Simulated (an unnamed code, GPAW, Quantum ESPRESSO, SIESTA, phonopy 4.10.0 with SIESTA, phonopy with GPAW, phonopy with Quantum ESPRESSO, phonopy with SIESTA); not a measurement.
# CaO (Lime): bases and programs for finite displacements, part 2 of 3

Aim: the phonons of CaO (Lime) from the forces of several programs and bases.

Quantum ESPRESSO 7.5; DFT PBE, scalar-relativistic, plane waves, JTH PAW pseudopotentials (first level; the others are named where they enter).

So far, highest frequency (cm⁻¹): step 5 (from forces to phonons, Quantum ESPRESSO PBE (own cell)) 460.

### Step 7. Forces on displaced supercells, SIESTA PBE DZP (own cell)

Level of this step: DFT PBE, numerical atomic orbitals (DZP), PseudoDojo norm-conserving pseudopotentials converted to PSML (SIESTA).

forces.py reads:

```python
import os
import numpy as np
from ase.io import read, write
from ase.units import Rydberg
from ase.calculators.siesta import Siesta
from ase.calculators.siesta.parameters import Species
from glob import glob

def calculator(label):
    return Siesta(label='siesta', directory=label, command='mpirun -n 4 siesta < PREFIX.fdf > PREFIX.out', xc='PBE', basis_set='DZP',
                  energy_shift=0.005 * Rydberg, mesh_cutoff=800 * Rydberg, spin='non-polarized', pseudo_path=os.path.abspath('pseudo'), symlink_pseudos=True,
                  species=[Species(symbol=e, basis_set='DZP', pseudopotential=e + '.psml') for e in ['Ca', 'O']],
                  fdf_arguments={'kgrid.MonkhorstPack': ['4 0 0 0.0', '0 4 0 0.0', '0 0 4 0.0'], 'SCF.DM.Tolerance': 1e-6, 'MaxSCFIterations': 200, 'SCF.MustConverge': True,
                                 'ElectronicTemperature': '0.01 eV', 'SCF.Mixer.Weight': 0.2, 'SCF.Mixer.History': 8, 'Diag.ParallelOverK': True,
                                 'Grid.CellSampling': ['0.5 0.5 0.0', '0.5 0.0 0.5', '0.0 0.5 0.5']})

forces = []
for name in sorted(glob('POSCAR-*')):
    atoms = read(name, format='vasp')
    atoms.calc = calculator(name.replace('POSCAR', 'disp'))
    forces.append(atoms.get_forces())
    print(name, 'energy', round(atoms.get_potential_energy(), 6), 'eV  largest force', round(float(abs(forces[-1]).max()), 5), 'eV/A', flush=True)
np.save('forces.npy', np.array(forces))
```

POSCAR reads:

```
Ca O 
 1.0000000000000000
    -2.4786177999999985    0.0000000000000000    2.4786177999999985
     0.0000000000000000    2.4786177999999985    2.4786177999999985
    -2.4786177999999985    2.4786177999999981    0.0000000000000000
 Ca  O  
   1   1
Direct
 -0.0000000000000000  0.0000000000000000 -0.0000000000000000
  0.5000000000000000  0.5000000000000001  0.5000000000000000
```

displace.py reads:

```python
import phonopy
from phonopy.interface.calculator import read_crystal_structure, write_supercells_with_displacements

cell, info = read_crystal_structure('POSCAR', interface_mode='vasp')
ph = phonopy.Phonopy(cell, supercell_matrix=[2, 2, 2], primitive_matrix='P')
ph.generate_displacements(distance=0.02)
write_supercells_with_displacements('vasp', ph.supercell, ph.supercells_with_displacements)
ph.save('phonopy_disp.yaml')
print(len(ph.supercells_with_displacements), 'displaced supercells of', len(ph.supercell), 'atoms')
```

Run with:

```console
python displace.py
python forces.py
```

The log of the run:

```text
POSCAR-001 energy -12041.077102 eV  largest force 0.13887 eV/A
POSCAR-002 energy -12041.077477 eV  largest force 0.11221 eV/A
```

Hardware: 4 MPI ranks of Arm Neoverse V1, shared host.

Worked out from the results:

- net force left over, by displaced cell: 5.00e-5, 1.00e-4 eV/Å

The largest force components lie between 0.11 and 0.14 eV/Å.

### Step 8. Force constants by phonopy, SIESTA PBE DZP (own cell)

phonons.py reads:

```python
import numpy as np
import phonopy

ph = phonopy.load('phonopy_disp.yaml', produce_fc=False, is_nac=False)
f = np.load('forces.npy')
ph.forces = f - f.mean(axis=1, keepdims=True)
ph.produce_force_constants()
ph.symmetrize_force_constants()
ph.run_mesh([2, 2, 2], is_gamma_center=True)
for q, w, x in zip(ph.mesh.qpoints, ph.mesh.weights, ph.mesh.frequencies):
    print('q', np.round(q, 4), 'weight', w, 'THz', np.round(x, 3))
ph.run_mesh([15, 15, 15], is_gamma_center=True)
ph.run_thermal_properties(temperatures=[100, 300], cutoff_frequency=0.05)
for t, F, S, C in zip(*ph.thermal_properties.thermal_properties):
    print(f'T {t:.0f} K  F {F:.3f} kJ/mol  S {S:.3f} J/K/mol  Cv {C:.3f} J/K/mol')
```

Run with:

```console
python phonons.py
```

The log of the run:

```text
q [0. 0. 0.] weight 1 THz [-0.    0.    0.   10.36 10.36 10.36]
q [-0.5  0.   0. ] weight 4 THz [ 5.937  5.937  9.686  9.686 10.822 13.839]
q [-0.5 -0.5  0. ] weight 3 THz [ 6.23   6.23   9.724 10.978 10.978 13.136]
T 100 K  F 10.783 kJ/mol  S 5.900 J/K/mol  Cv 14.400 J/K/mol
T 300 K  F 6.308 kJ/mol  S 38.051 J/K/mol  Cv 41.488 J/K/mol
```

Worked out from the results:

```
mean frequency                                                     : 304.8 cm⁻¹
Debye temperature (second moment)                                  : 590 K
logarithmic mean frequency                                         : 289.2 cm⁻¹
highest optical zone-centre mode (no LO-TO term)                   : 345.6 cm⁻¹
lowest optical zone-centre mode                                    : 345.6 cm⁻¹
lowest mode on the q mesh (acoustic ones at the zone centre apart) : 198.1 cm⁻¹
zero-point energy per atom                                         : 56.69 meV
heat capacity at 300 K                                             : 20.75 J/(mol atoms K)
vibrational entropy at 300 K                                       : 19.04 J/(mol atoms K)
```

No LO-TO term; unit eigenvectors of the mass-weighted matrix. Modes at Γ, with each element's share of the kinetic energy:

```
mode  frequency (cm⁻¹)  symmetry  Ca %  O %
   1               0.0       T1u    71   29
   2               0.0       T1u    71   29
   3               0.0       T1u    71   29
   4             345.6       T1u    29   71
   5             345.6       T1u    29   71
   6             345.6       T1u    29   71
```

Frequencies (cm⁻¹) at each irreducible wavevector; negative means imaginary. Frequencies by wavevector:

```
q (fractions)  star  mode 1  mode 2  mode 3  mode 4  mode 5  mode 6
        0 0 0     1       0       0       0   345.6   345.6   345.6
     -0.5 0 0     4   198.1   198.1   323.1   323.1     361   461.6
  -0.5 -0.5 0     3   207.8   207.8   324.4   366.2   366.2   438.2
```

Phonopy, no LO-TO term. The phonon branches at the labelled points (cm⁻¹):

```
    point  branch 1  branch 2  branch 3  branch 4  branch 5  branch 6
        Γ         0         0         0       346       346       346
  halfway       157       157       244       360       360       393
        X       208       208       324       366       366       438
  halfway       210       230       320       360       374       433
        U       213       276       307       344       393       418
jump to K       213       276       307       344       393       418
  halfway       143       189       271       328       368       410
        Γ         0         0         0       346       346       346
  halfway       127       127       252       340       340       410
        L       198       198       323       323       361       462
  halfway       211       246       331       332       366       437
        W       243       287       287       352       401       401
  halfway       225       237       316       360       376       427
        X       208       208       324       366       366       438
```

The phonon branches as a text plot (rows in cm⁻¹):

```
    452 |                                      *******
    433 |         *******                    **       *      ****
    414 |       **       ********           *          *** **
    394 |      *         *****   **        *            *****
    375 |    **    ******     ***  *     **           **     ****
    356 | *********   ****       ****** *       ******   *******
    337 |**               ***   ****************   ******
    317 |          *******   ***              * *****  *     ****
    298 |        **       *** **                        ** **
    279 |       *           *   *            *          ****
    260 |                *   *              *          *    *
    240 |      *        *     *  *                   **  *****
    221 |     *       ** ***   *           *        *  **    ***
    202 |         *******   **    *              ******         *
    183 |    *  **            * *         *    **
    163 |      *               * * *          *
    144 |   * *                 *        *   *
    125 |                        **         *
    106 |    *                     **      *
     87 |  **                     *     * *
     67 |  *                       **    *
     48 | *                         *** *
     29 | *                          **
     10 |*                             *
         Γ           X  U|K            Γ         L        W     X
```

The phonon density of states has structure finer than the step of the table below, so its rows give means over 20 cm⁻¹, whole bins alone (the curve runs from -10 to 485 cm⁻¹). Peaks (cm⁻¹: height): Ca 207.8: 0.0293, 313.6: 0.0267; O 335.4: 0.0326, 422.6: 0.0318.

Phonopy on the run's constants, 19x19x19 mesh, Gaussian sigma 3.5 cm-1. Table of phonon density of states by wavenumber; means over each step; values in 1/cm⁻¹/cell:

```
wavenumber (cm⁻¹)       Ca        O
                0   1.6e-5   4.7e-6
               20   6.0e-5   2.2e-5
               40   1.8e-4   6.8e-5
               60   6.4e-4   2.4e-4
               80  0.00106   3.7e-4
              100  0.00171   5.5e-4
              120  0.00243   7.1e-4
              140  0.00414  0.00107
              160  0.00645  0.00135
              180   0.0112  0.00171
              200   0.0233  0.00201
              220   0.0201  0.00161
              240   0.0110   8.6e-4
              260  0.00937   6.6e-4
              280  0.00763   5.2e-4
              300   0.0134   7.3e-4
              320   0.0180   0.0121
              340  0.00858   0.0318
              360  0.00655   0.0274
              380  0.00193   0.0172
              400   8.6e-4  0.00941
              420  0.00103   0.0247
              440   3.9e-4   0.0125
              460   3.5e-5  0.00245
```

Harmonic thermodynamic functions per atom, summed by phonopy over a mesh off the zone centre; melting is ignored. Thermodynamic functions:

```
T (K)  F_vib (meV/atom)  S (J/mol-atom/K)  C_V (J/mol-atom/K)
    0             56.69                 0                   0
   50             56.64             0.397               1.301
  100             55.87              2.96               7.204
  200             48.54             11.35               16.85
  300             32.66             19.04               20.75
  400              9.59             25.27               22.44
  500            -19.33             30.38                23.3
  600             -53.1             34.67               23.78
  700               -91             38.36               24.08
  800            -132.5             41.59               24.28
  900            -177.1             44.46               24.42
 1000            -224.5             47.04               24.52
```

The highest mode goes from 459.9 cm⁻¹ in the first level to 461.6 cm⁻¹, in a cell 8.2 % larger.

### Step 9. Side by side: Quantum ESPRESSO PBE JTH PAW 50 (own cell) and SIESTA PBE DZP (own cell)

Modes are matched by rank at each shared wavevector, so modes of unlike symmetry can be paired where their order differs.

The SIESTA run has an energy shift of 0.005 Ry.

Numbers from this step:

```yaml
root_mean_square_difference: 55.75 cm⁻¹
largest_difference: 89.56 cm⁻¹
root_mean_square_difference_on_the_path: 45.7 cm⁻¹
largest_difference_on_the_path: 88.8 cm⁻¹
```

The 12 of 15 modes that differ most. Frequencies side by side:

```
q (reciprocal lattice)  mode  Quantum ESPRESSO PBE JTH PAW 50 (own cell) (cm⁻¹)  SIESTA PBE DZP (own cell) (cm⁻¹)
                 0 0 0     4                                                256                             345.6
                 0 0 0     5                                                256                             345.6
                 0 0 0     6                                                256                             345.6
              -0.5 0 0     1                                              168.4                             198.1
              -0.5 0 0     2                                              168.4                             198.1
              -0.5 0 0     3                                              292.1                             323.1
              -0.5 0 0     4                                              292.1                             323.1
           -0.5 -0.5 0     1                                              197.7                             207.8
           -0.5 -0.5 0     3                                              278.7                             324.4
           -0.5 -0.5 0     4                                                284                             366.2
           -0.5 -0.5 0     5                                                284                             366.2
           -0.5 -0.5 0     6                                              382.8                             438.2
```

Lines: Quantum ESPRESSO PBE JTH PAW 50 (own cell). The phonon branches at the labelled points (cm⁻¹):

```
  point  branch 1  branch 2  branch 3  branch 4  branch 5  branch 6
      Γ         0         0         0       256       256       256
halfway       164       164       215       291       291       343
      X       198       198       279       284       284       383
halfway       196       220       279       282       303       380
      U       188       264       276       278       346       371
      K       188       264       276       278       346       371
halfway       109       197       268       268       313       377
      Γ         0         0         0       256       256       256
halfway       118       118       259       275       275       370
      L       168       168       292       292       363       460
halfway       179       221       286       319       329       416
      W       219       263       263       302       350       350
halfway       209       225       278       293       307       376
      X       198       198       279       284       284       383
```

The same for SIESTA PBE DZP (own cell):

```
point  branch 1  branch 2  branch 3  branch 4  branch 5  branch 6
    Γ         0         0         0       346       346       346
    X       208       208       324       366       366       438
    U       213       276       307       344       393       418
    K       213       276       307       344       393       418
    Γ         0         0         0       346       346       346
    L       198       198       323       323       361       462
    W       243       287       287       352       401       401
    X       208       208       324       366       366       438
```

The first set of phonon branches as a text plot (rows in cm⁻¹):

```
    452 |                                       *****
    433 |                                      *     *
    414 |                                     *       *
    394 |                    ***             *         *
    375 |        ************   *           *           *   *****
    356 |       *         ****   *              *****    ***
    337 |      *         *    *   *        *   *     ***** **
    317 |     *         *      **         *   *      **      *
    298 |    * ****   **    ***  * *     *   *  *****  *********
    279 |  ****    *************  ***   *  *****     *** *  *****
    260 |***     **      *  **  *********** *           ****
    240 |       *       *     *  *                     *    **
    221 |      *       *       *           *          *   *** *
    202 |          ******       * *                  *  **   ****
    183 |     * ***      ***              *        *****
    163 |    * *            **   * *           ******
    144 |     *               *   *      *    *
    125 |   **                 *            **
    106 |   *                   *  **      *
     87 |  *                     *      * *
     67 |  *                      * *    *
     48 | *                        * ** *
     29 | *                         ***
     10 |*                           ***
         Γ           X   K             Γ         L        W     X
```

Differences on the mesh leave out the acoustic modes at Γ and count each listed wavevector once.

The largest difference on the solved modes is 89.6 cm⁻¹, 19 % of the first level's highest frequency, between 256 and 346 cm⁻¹ as paired by rank. With one functional a miss of this size is no scatter between programs: it points to the atomic-orbital basis or the pseudopotentials of the second run.

### Step 10. The level's own cell, SIESTA PBE TZP

A level has its own equilibrium cell, which is sought here; levels that aren't relaxed below take the first one's cell. Strictly confined atomic orbitals (TZP) keep the basis small; forces then carry an error of the basis and a ripple from the real-space grid.

This step: DFT PBE, numerical atomic orbitals (TZP), PseudoDojo norm-conserving pseudopotentials converted to PSML (SIESTA 5.4.2).

relax.py reads:

```python
import os
import numpy as np
from ase.io import read, write
from ase.units import Rydberg
from ase.calculators.siesta import Siesta
from ase.calculators.siesta.parameters import Species
from ase.constraints import FixSymmetry
from ase.optimize import BFGS
from ase.filters import FrechetCellFilter

def calculator(label):
    return Siesta(label='siesta', directory=label, command='mpirun -n 4 siesta < PREFIX.fdf > PREFIX.out', xc='PBE', basis_set='TZP',
                  energy_shift=0.02 * Rydberg, mesh_cutoff=800 * Rydberg, spin='non-polarized', pseudo_path=os.path.abspath('pseudo'), symlink_pseudos=True,
                  species=[Species(symbol=e, basis_set='TZP', pseudopotential=e + '.psml') for e in ['Ca', 'O']],
                  fdf_arguments={'kgrid.MonkhorstPack': ['8 0 0 0.0', '0 8 0 0.0', '0 0 8 0.0'], 'SCF.DM.Tolerance': 1e-6, 'MaxSCFIterations': 200, 'SCF.MustConverge': True,
                                 'ElectronicTemperature': '0.01 eV', 'SCF.Mixer.Weight': 0.2, 'SCF.Mixer.History': 8, 'Diag.ParallelOverK': True,
                                 'Grid.CellSampling': ['0.5 0.5 0.0', '0.5 0.0 0.5', '0.0 0.5 0.5']})

atoms = read('POSCAR')
atoms.set_constraint(FixSymmetry(atoms, symprec=1e-3))
atoms.calc = calculator('relax')
opt = BFGS(FrechetCellFilter(atoms), trajectory='relax.traj')
if not opt.run(fmax=0.002, steps=80):
    raise RuntimeError('relaxation not converged')
print('cell', atoms.cell.cellpar().round(4), 'volume per atom', round(atoms.get_volume() / len(atoms), 4))
```

POSCAR reads:

```
Ca O 
 1.0000000000000000
    -2.4141246999999986    0.0000000000000000    2.4141246999999981
     0.0000000000000000    2.4141246999999972    2.4141246999999977
    -2.4141246999999986    2.4141246999999981    0.0000000000000000
 Ca  O  
   1   1
Direct
 -0.0000000000000000  0.0000000000000000  0.0000000000000000
  0.4999999999999999  0.5000000000000000  0.5000000000000001
```

Run with:

```console
python relax.py
```

The log of the run:

```text
[clock times left out]
Step          Energy          fmax
BFGS:    0    -1503.713687        0.740309
BFGS:    1    -1503.734208        0.554668
BFGS:    2    -1503.761865        0.041479
BFGS:    3    -1503.762004        0.005727
BFGS:    4    -1503.762006        0.000492
cell [ 3.4908  3.4908  3.4908 60.     60.     60.    ] volume per atom 15.0389
```

The steps of the relaxation:

```
step  energy less that of the first step (eV)  volume (Å³)
   1                                   0.0000        28.14
   2                                  -0.0205        28.59
   3                                  -0.0482        29.98
   4                                  -0.0483        30.09
   5                                  -0.0483        30.08
```

```
conventional cell, symmetrised  before  after  change
                         a (Å)   4.828  4.937  +2.2 %
                         b (Å)   4.828  4.937  +2.2 %
                         c (Å)   4.828  4.937  +2.2 %
              volume (Å³/atom)   14.07  15.04  +6.9 %
```

Final coordinates:

```xyz
2
Lattice="-2.4683 0.0000 2.4683 0.0000 2.4683 2.4683 -2.4683 2.4683 0.0000" Properties=species:S:1:pos:R:3 pbc="T T T"
Ca    0.0000    0.0000    0.0000
O    -2.4683    2.4683    2.4683
```

Worked out from the results:

```
volume per atom : 15.04 Å³
```

Its volume is 6.9 % above that of the first level, more than one functional should allow: the basis or the potentials of one of the two are at fault.

### Step 11. Displaced cells, SIESTA PBE TZP (own cell)

forces.py, as its differences from that of step 7:

```diff
@@ -9,5 +9,5 @@
 def calculator(label):
-    return Siesta(label='siesta', directory=label, command='mpirun -n 4 siesta < PREFIX.fdf > PREFIX.out', xc='PBE', basis_set='DZP',
-                  energy_shift=0.005 * Rydberg, mesh_cutoff=800 * Rydberg, spin='non-polarized', pseudo_path=os.path.abspath('pseudo'), symlink_pseudos=True,
-                  species=[Species(symbol=e, basis_set='DZP', pseudopotential=e + '.psml') for e in ['Ca', 'O']],
+    return Siesta(label='siesta', directory=label, command='mpirun -n 4 siesta < PREFIX.fdf > PREFIX.out', xc='PBE', basis_set='TZP',
+                  energy_shift=0.02 * Rydberg, mesh_cutoff=800 * Rydberg, spin='non-polarized', pseudo_path=os.path.abspath('pseudo'), symlink_pseudos=True,
+                  species=[Species(symbol=e, basis_set='TZP', pseudopotential=e + '.psml') for e in ['Ca', 'O']],
                   fdf_arguments={'kgrid.MonkhorstPack': ['4 0 0 0.0', '0 4 0 0.0', '0 0 4 0.0'], 'SCF.DM.Tolerance': 1e-6, 'MaxSCFIterations': 200, 'SCF.MustConverge': True,
```

POSCAR reads:

```
Ca O 
 1.0000000000000000
    -2.4683410000000001    0.0000000000000000    2.4683410000000001
     0.0000000000000000    2.4683410000000010    2.4683410000000001
    -2.4683410000000001    2.4683410000000006    0.0000000000000000
 Ca  O  
   1   1
Direct
 -0.0000000000000000  0.0000000000000000 -0.0000000000000000
  0.5000000000000000  0.4999999999999999  0.5000000000000000
```

displace.py is that of step 7.

Run with:

```console
python displace.py
python forces.py
```

The log of the run:

```text
POSCAR-001 energy -12030.093724 eV  largest force 0.16106 eV/A
POSCAR-002 energy -12030.094413 eV  largest force 0.11515 eV/A
```

Numbers from this step:

```yaml
net_force_left_over_by_displaced_cell: 0.00175, 2.30e-4 eV/Å
```

The largest force components lie between 0.12 and 0.16 eV/Å.

(Part 2 of 3 ends here.)

[Host names and launcher messages were left out of these logs when they were recorded.]

[Logs are printed without paths, hosts, clocks, repeated set-up lines and the standing remarks that a program may print on its own settings, such as how far it seeks lower states.]

[Hosts, paths, dates, database ids (printed as entryN), source tags and the programs' standing remarks are cut or masked in the printed files.]
